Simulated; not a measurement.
# Magnetic state of Cr from several starts

Wanted: the moments of Cr and the energy of each order that was tried.

Main program and level: unnamed code; LDA; plane-wave spin-polarised DFT, collinear, default PAW files, self-consistent single point.

Most raw output is cut from this account.

### 1. Starting point

It takes space group Im-3m (No. 229, cubic). The conventional cell has a = 2.969 Å, b = 2.969 Å, c = 2.969 Å, α = 90.00°, β = 90.00°, γ = 90.00°. Nearest to Cr lie 8 Cr at 2.57 Å.

### 2. Start 1: ferro ++

The density is converged from the given moments; the state reached depends on that start.

All moments start parallel, the simplest order.

The input, input.yaml:

```yaml
crystal:
  lattice:
    - [2.9688993551, 0.0, 0.0]
    - [0.0, 2.9688993551, 0.0]
    - [0.0, 0.0, 2.9688993551]
  atoms:
    - { symbol: Cr, position: [0.0, 0.0, 0.0], spin: 2.5 }
    - { symbol: Cr, position: [0.5, 0.5, 0.5], spin: 2.5 }
magnetization:
  spin_polarized: true
kpoints:
  mp_grid: { grid: [12, 12, 12] }
hamiltonian:
  xc: lda
scf:
  occupations: { method: fermi_dirac, width: 0.1 }
  lower_state_search: "off"
checkpoint:
  write: ground.run
  compress: false
  write_wavefunctions: false
  write_every: 100000
output:
  write_density: true
  write_potential: true
  elf: true
  volumetric_format: npy
```

Run with:

```
$ dft run input.yaml --threads 2 --pin off --max-ram 5120MiB --backend cpu --events-out ev --progress --plain --runs-dir out
```

The job ended after 5.2 s (2 threads of Arm Neoverse V1, shared host; peak memory 0.32 GiB; 9.8 s of CPU time).

The site moment vanishes on all atoms.

The run ends non-magnetic by the rule used here (no moment over 0.15 μB; the largest is 0.000).

Valence density in the ac plane at fractional y = 0.000, with atoms of Cr within 0.2 Å of it. It is the smooth field of the valence electrons, not physical close to the nuclei.

Ten steps, logarithmic in the rise over the least value, from '_' (0 e/Å³) to '@' (23 e/Å³):
```
@@@@##++::____________::++##@@
%%##**==::____________::==**##
**++==::..____________..::==++
--::::..________________..::::
..____________________________
______________________________
______________________________
______________________________
______________________________
..____________________________
--::::..________________..::::
**++==::..____________..::==++
%%##**==::____________::==**##
@@@@##++::____________::++##@@
@@@@%%**--..________..--**%%@@
```
Columns run along a (3.0 Å), rows up along c (3.0 Å). Atoms in or near the plane, at fractional coordinates: Cr at (0.00, 0.00).

ELF in the ac plane at fractional y = 0.000, with atoms of Cr within 0.2 Å of it. It is the smooth field of the valence electrons, not physical close to the nuclei.

Ten even steps from '_' (0.09) to '@' (0.96):
```
@@@@%%++..__..----..__..++%%@@
%%%%**--____::----::____--**%%
++++--..__..--====--..__..--++
....____..::--====--::..____..
______..::--========--::..____
....::----====----====----::..
------======--------======----
------======--------======----
....::----====----====----::..
______..::--========--::..____
....____..::--====--::..____..
++++--..__..--====--..__..--++
%%%%**--____::----::____--**%%
@@@@%%++..__..----..__..++%%@@
@@@@%%++..__..----..__..++%%@@
```
Columns run along a (3.0 Å), rows up along c (3.0 Å). Atoms in or near the plane, at fractional coordinates: Cr at (0.00, 0.00).

### 3. Start 2: antiferro +−

Opposed moments come next; the k mesh has the same density, so that energies compare.

input.yaml, the sections that differ from step 2:

```yaml
crystal:
  lattice:
    - [2.9688993551, 0.0, 0.0]
    - [0.0, 2.9688993551, 0.0]
    - [0.0, 0.0, 2.9688993551]
  atoms:
    - { symbol: Cr, position: [0.0, 0.0, 0.0], spin: 2.5 }
    - { symbol: Cr, position: [0.5, 0.5, 0.5], spin: -2.5 }
# magnetization, kpoints, hamiltonian, scf, checkpoint: as in step 2
# output: removed
```

It took 2.1 s on 2 threads; peak memory 0.31 GiB.

Site moment by atom:

```
atom  site moment (μB)
 Cr1              1.19
 Cr2             -1.19
```

The run ends antiferromagnetic, with moments up to 1.19 μB, 17.8 meV an atom below the first run in free energy.

### 4. Order 3, typed as antiferro q=(0,1/2,1/2) +−+−

Wavevectors q are in fractions of the reciprocal vectors of the first cell as typed.

The cell is doubled to 4 atoms to hold this order.

input.yaml, the sections that differ from step 3:

```yaml
crystal:
  lattice:
    - [2.9688993551, 0.0, 0.0]
    - [0.0, 5.9377987102, 0.0]
    - [0.0, 2.9688993551, 2.9688993551]
  atoms:
    - { symbol: Cr, position: [0.0, 0.0, 0.0], spin: 2.5 }
    - { symbol: Cr, position: [0.0, 0.5, 0.0], spin: -2.5 }
    - { symbol: Cr, position: [0.5, 0.0, 0.5], spin: 2.5 }
    - { symbol: Cr, position: [0.5, 0.5, 0.5], spin: -2.5 }
kpoints:
  mp_grid: { grid: [12, 6, 12] }
# magnetization, hamiltonian, scf, checkpoint: as in step 3
```

Elapsed: 20 s, on 2 threads; peak memory 0.63 GiB.

The site moment vanishes on all atoms.

The run ends non-magnetic by the rule used here (no moment over 0.15 μB; the largest is 0.000).

### 5. Order 4, typed as antiferro q=(0,0,1/2) +−+−

The cell is doubled to 4 atoms to hold this order.

This run holds the same structure in another cell (b 5.938 → 2.969 Å, c 4.199 → 5.938 Å, α 45.0 → 90.0°).

input.yaml, the sections that differ from step 4:

```yaml
crystal:
  lattice:
    - [2.9688993551, 0.0, 0.0]
    - [0.0, 2.9688993551, 0.0]
    - [0.0, 0.0, 5.9377987102]
  atoms:
    - { symbol: Cr, position: [0.0, 0.0, 0.0], spin: 2.5 }
    - { symbol: Cr, position: [0.0, 0.0, 0.5], spin: -2.5 }
    - { symbol: Cr, position: [0.5, 0.5, 0.25], spin: 2.5 }
    - { symbol: Cr, position: [0.5, 0.5, 0.75], spin: -2.5 }
kpoints:
  mp_grid: { grid: [12, 12, 6] }
# magnetization, hamiltonian, scf, checkpoint: as in step 4
```

Elapsed: 13 s, on 2 threads; peak memory 0.51 GiB.

The run ends non-magnetic by the rule used here (no moment over 0.15 μB; the largest is 0.000).

### 6. The states side by side

Lowest of the starts tried; no proof of the ground state; «order kept» is no where a typed moment turned over or fell under 0.15 μB. Ranking, by row:

```
                 typed order        final state  order kept  energy over the lowest (meV an atom)  energy (meV a magnetic atom)  largest moment (μB)  net moment (μB a cell)  atoms
                antiferro +-  antiferromagnetic         yes                                     0                             0                1.191                       0      2
antiferro q=(0,1/2,1/2) +-+-       non-magnetic          no                                 17.78                         17.78                    0                       0      4
                    ferro ++       non-magnetic          no                                 17.78                         17.78                    0                       0      2
  antiferro q=(0,0,1/2) +-+-       non-magnetic          no                                 17.78                         17.78                    0                       0      4
```

### 7. What came out

* lowest state found: antiferromagnetic (typed antiferro +−)
* largest site moment in that state: 1.19 μB
* net moment a cell in that state: 0 μB
* next state: non-magnetic, 17.8 meV a magnetic atom higher

In words: Of the runs that finished, the antiferromagnetic state from the start «antiferro +−» lies lowest, with moments up to 1.19 μB, 18 meV a magnetic atom below the next, a non-magnetic state. That difference is the free energy gained by forming the moments at this smearing; at zero width it is larger. 3 of 4 starts lost or turned typed moments, so their energies belong to the state reached, not the one typed. These are free energies at a smearing of 0.1 eV; extrapolated to zero width the step to the next state is 24.4 meV a magnetic atom.

To bear in mind: Only free energies at a smearing of 0.1 eV are compared; with states at the Fermi level the differences shift at zero width. Only 2 distinct collinear end states were compared; further patterns, canted and longer-period orders are not in the ranking. The cell is a computed entry of a database, at its computed volume; whether it is the phase that this substance takes at low temperature was not checked, so the results belong to this structure alone. The program's own search for lower states was off in the run that this rests on.

[Logs and program files are shortened in this print: banners, set-up blocks, solver, clock and traceback lines can be left out without a mark of their own.]

[Logs are printed without paths, hosts, clocks, repeated set-up lines and the standing remarks that a program may print on its own settings, such as how far it seeks lower states.]

[Hosts, paths, dates, database ids (printed as entryN), source tags and the programs' standing remarks are cut or masked in the printed files.]

[Where a cell is said to come from a database of computed structures, the database is the Materials Project.]
